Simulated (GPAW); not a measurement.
# Electronic dielectric constant of stishovite from that of quartz by three density rules

Silica crystallises as quartz, with space group P3₁21, and in the much denser rutile-type form stishovite, with space group P4₂/mnm. If the electronic dielectric constant of quartz is known, a density rule offers a quick estimate for stishovite. Such estimates are useful in high-pressure optics, where the refractive index is needed to turn interference fringes into a thickness. Three rules are in common use, and the change of density here is large enough to separate them.

## From a polarisable unit to three rules

Let each formula unit, of volume $V$, carry a polarisability $\alpha$. In Gaussian units the polarisation is

$$P=\frac{\alpha}{V}E_{\text{loc}},\qquad E_{\text{loc}}=E+bP .$$

Solving for $P$ and using $\varepsilon=1+4\pi P/E$ gives

$$\varepsilon-1=\frac{4\pi\alpha}{V-b\alpha}.$$

The first approximation is the choice of $b$. Lorentz's value for point dipoles on sites of cubic symmetry, $b=4\pi/3$, leads to

$$\frac{\varepsilon-1}{\varepsilon+2}=\frac{4\pi\alpha}{3V}.$$

With no local field, $b=0$, the result is $\varepsilon-1=4\pi\alpha/V$. The second approximation is that $\alpha$ does not change between the two forms. Then $V(\varepsilon-1)/(\varepsilon+2)$ is constant (Lorentz-Lorenz), or $V(\varepsilon-1)$ is constant (Drude).

The Gladstone-Dale rule, $V(n-1)$ constant with $n=\sqrt{\varepsilon}$, is empirical and lies between these two. For small $\varepsilon-1$ all three reduce to $\varepsilon-1\propto 1/V$.

## Data

Both cells were measured by diffraction; starting structures of one or more of the runs came from the Crystallography Open Database. The dielectric constants are computed for fixed nuclei and averaged over the principal directions, since both crystals are uniaxial.

| quantity | symbol | value | unit | origin |
| --- | --- | --- | --- | --- |
| volume per formula unit, known form | $V_1$ | 37.73 | Å³ | from the cell |
| electronic dielectric constant there, mean of the principal values (RPA with local fields) | $\varepsilon_1$ | 2.379 | – | computed [1] |
| volume per formula unit, this form | $V_2$ | 23.25 | Å³ | from the cell |
| computed constant at the second volume, used only to infer the change of polarisability | $\varepsilon_2$ | 3.326 | – | computed [1] |
| origin of the two cells | $\text{cells}$ | measured (diffraction); measured (diffraction) | – | structures |
| least direct gap at the first volume | $E_{g,1}$ | 6.07 | eV | computed [2] |
| least direct gap at the second volume | $E_{g,2}$ | 5.61 | eV | computed [2] |

[1] Computed: GPAW 26.7.0, DFT, LDA, plane-wave PAW (GPAW data sets), scalar-relativistic, linear-response TDDFT, optical limit.

[2] Computed: GPAW 26.7.0, DFT, LDA, plane-wave PAW (GPAW data sets), scalar-relativistic, bands on a dense mesh at fixed density.

## The three predictions

The ratio of densities is the inverse ratio of the volumes per formula unit:

$$\frac{\rho_2}{\rho_1}=\frac{V_1}{V_2}=\frac{37.73\ \text{Å}^3}{23.25\ \text{Å}^3}=1.623 .$$

**Lorentz-Lorenz.** The Clausius-Mossotti factor of quartz is

$$x_1=\frac{\varepsilon_1-1}{\varepsilon_1+2}=\frac{2.379-1}{2.379+2}=0.3149 .$$

It scales with the density:

$$x_2=0.3149\times1.623=0.5111 .$$

Solving $x_2=(\varepsilon-1)/(\varepsilon+2)$ for $\varepsilon$ gives

$$\varepsilon_{LL}=\frac{1+2x_2}{1-x_2}=\frac{1+2\times0.5111}{1-0.5111}=4.136 .$$

The denominator shows the danger of this rule: at $x_2=1$, roughly three times the density of quartz, the predicted constant diverges.

**Drude.**

$$\varepsilon_D=1+(2.379-1)\times1.623=3.238 .$$

**Gladstone-Dale.** With $\sqrt{2.379}=1.5424$,

$$\varepsilon_{GD}=\left(1+0.5424\times1.623\right)^2=(1+0.8803)^2=3.536 .$$

## The change of polarisability

The computed constant of stishovite, which has not entered the predictions, can now be used to find what change of $\alpha$ the Lorentz field would require. For quartz,

$$\alpha_1=\frac{3V_1x_1}{4\pi}=\frac{3\times37.73\ \text{Å}^3\times0.3149}{4\pi}=2.836\ \text{Å}^3 ,$$

and for stishovite,

$$\alpha_2=\frac{3V_2}{4\pi}\,\frac{\varepsilon_2-1}{\varepsilon_2+2}
=5.551\ \text{Å}^3\times\frac{3.326-1}{3.326+2}=2.424\ \text{Å}^3 .$$

If $\alpha\propto V^\Lambda$, then

$$\Lambda=\frac{\ln(\alpha_2/\alpha_1)}{\ln(V_2/V_1)}
=\frac{\ln(2.424/2.836)}{\ln(23.25/37.73)}
=\frac{-0.1570}{-0.4842}=0.32 .$$

A fixed dipole has $\Lambda=0$. With $\Lambda=1$ the ratio $\alpha/V$, and with it $\varepsilon$, would not change at all.

| step | symbol | value | unit |
| --- | --- | --- | --- |
| ratio of densities | $\rho_2/\rho_1$ | 1.623 | – |
| Clausius-Mossotti factor at the first volume | $x_1$ | 0.3149 | – |
| scaled factor | $x_2$ | 0.5111 | – |
| Lorentz-Lorenz prediction | $\varepsilon_{LL}$ | 4.136 | – |
| Drude-form prediction | $\varepsilon_D$ | 3.238 | – |
| Gladstone-Dale prediction | $\varepsilon_{GD}$ | 3.536 | – |
| polarisability at the first volume | $\alpha_1$ | 2.836 | Å³ |
| polarisability implied at the second volume | $\alpha_2$ | 2.424 | Å³ |
| exponent of the polarisability | $\Lambda$ | 0.32 | – |

## Against the full calculation

The reference is a linear-response calculation for stishovite in the random-phase approximation, with local fields, on LDA states. The input for quartz comes from the same level, so the comparison tests the transfer between the two forms and not agreement with a measured index.

| quantity | by hand | reference | unit | hand value less reference |
| --- | --- | --- | --- | --- |
| Lorentz-Lorenz, against the calculation at the second volume | 4.136 | 3.326 (a) | – | +0.810 (+24 %) |
| Drude form, against the calculation at the second volume | 3.238 | 3.326 (a) | – | −0.088 (−2.6 %) |
| Gladstone-Dale, against the calculation at the second volume | 3.536 | 3.326 (a) | – | +0.21 (+6.3 %) |

(a) Full calculation, as in [1].

Lorentz-Lorenz is clearly too high, and Gladstone-Dale moderately so. The Drude miss is too small to interpret: a rise of about 0.05 in $\varepsilon_1$ would remove it. The two runs may well differ by that much in convergence. They use nearly the same number of bands per formula unit, but in the larger volume of quartz these bands reach less high in energy. More of the response is therefore probably missing for quartz. Correcting this would raise all three predictions, so it cannot explain the excess of the other two.

The success of the Drude form does not show that local fields are absent. With the full Lorentz field, the data require $\alpha$ to fall by about 15 per cent, and this fall nearly cancels the growth of the local-field enhancement. With fixed $\alpha$, they require a $b$ much closer to zero than to $4\pi/3$, as might be expected where the charge is spread along bonds and is not gathered in point dipoles. One pair of dielectric constants cannot separate these readings, and $\Lambda$ has its value only within the first.

A smaller $\alpha$ is plausible because the oxygen ions are packed more tightly in stishovite. But this is not quartz under simple compression: silicon goes from four oxygen neighbours to six, and the Si–O bonds become longer. The exponent joins two different structures and should not be used for the pressure dependence of either.

The gaps give a further check. In Penn's picture $\varepsilon-1\propto1/(VE_P^2)$, where $E_P$ is an average gap. The Drude result then means that $E_P$ is nearly the same in both forms. The computed least direct gap, however, falls from 6.07 to 5.61 eV. Had $E_P$ fallen in the same proportion, $V(\varepsilon-1)$ would have risen by about 17 per cent; the computed constants give about 4 per cent. The band edge is thus a poor guide to the static response here.

## What limits the accuracy

For Lorentz-Lorenz the limit is the assumed constancy of $\alpha$ together with the full Lorentz field. Since

$$x_2=x_1\left(\frac{V_1}{V_2}\right)^{1-\Lambda},$$

an error in $\alpha$ passes in proportion into $x_2$, and the small denominator $1-x_2$ then enlarges it. Near the predicted value, one per cent in $\alpha$ moves $\varepsilon_{LL}$ by about 0.06.

For the Drude form the limiting input is $\varepsilon_1$, whose error is multiplied by the density ratio, about 1.6. The corresponding factor is about 2 for Gladstone-Dale and about 3 for Lorentz-Lorenz. The measured volumes matter much less.

For stishovite, then, the three rules predict a constant between about 3.2 and 4.1, and the full calculation supports the lower end. That preference is established here for this pair of crystals only.

Measured cost of this study's runs, whether or not they are used above (GPAW, LDA, SiO2), on shared hosts:

| run | atoms | k-mesh | cutoff | local-field cutoff | hardware | wall time |
| --- | --- | --- | --- | --- | --- | --- |
| SCF | 9 | 5×5×4 | 450 eV | – | 1 thread of Arm Neoverse V2 | 41 s |
| states at fixed density | 9 | 6×6×6 | 450 eV | – | 1 thread of Arm Neoverse V2 | 4.6 min |
| dielectric function | 9 | 6×6×6 | 450 eV | 60 eV | 1 thread of Arm Neoverse V2 | 42 s |
| SCF | 6 | 6×6×8 | 500 eV | – | 1 thread of Arm Neoverse V1 | 31 s |
| states at fixed density | 6 | 7×7×11 | 500 eV | – | 1 thread of Arm Neoverse V1 | 1.9 min |
| dielectric function | 6 | 7×7×11 | 500 eV | 50 eV | 1 thread of Arm Neoverse V1 | 18 s |

Each time is that of one step. Some steps read the files of earlier runs, which need not all be listed here.
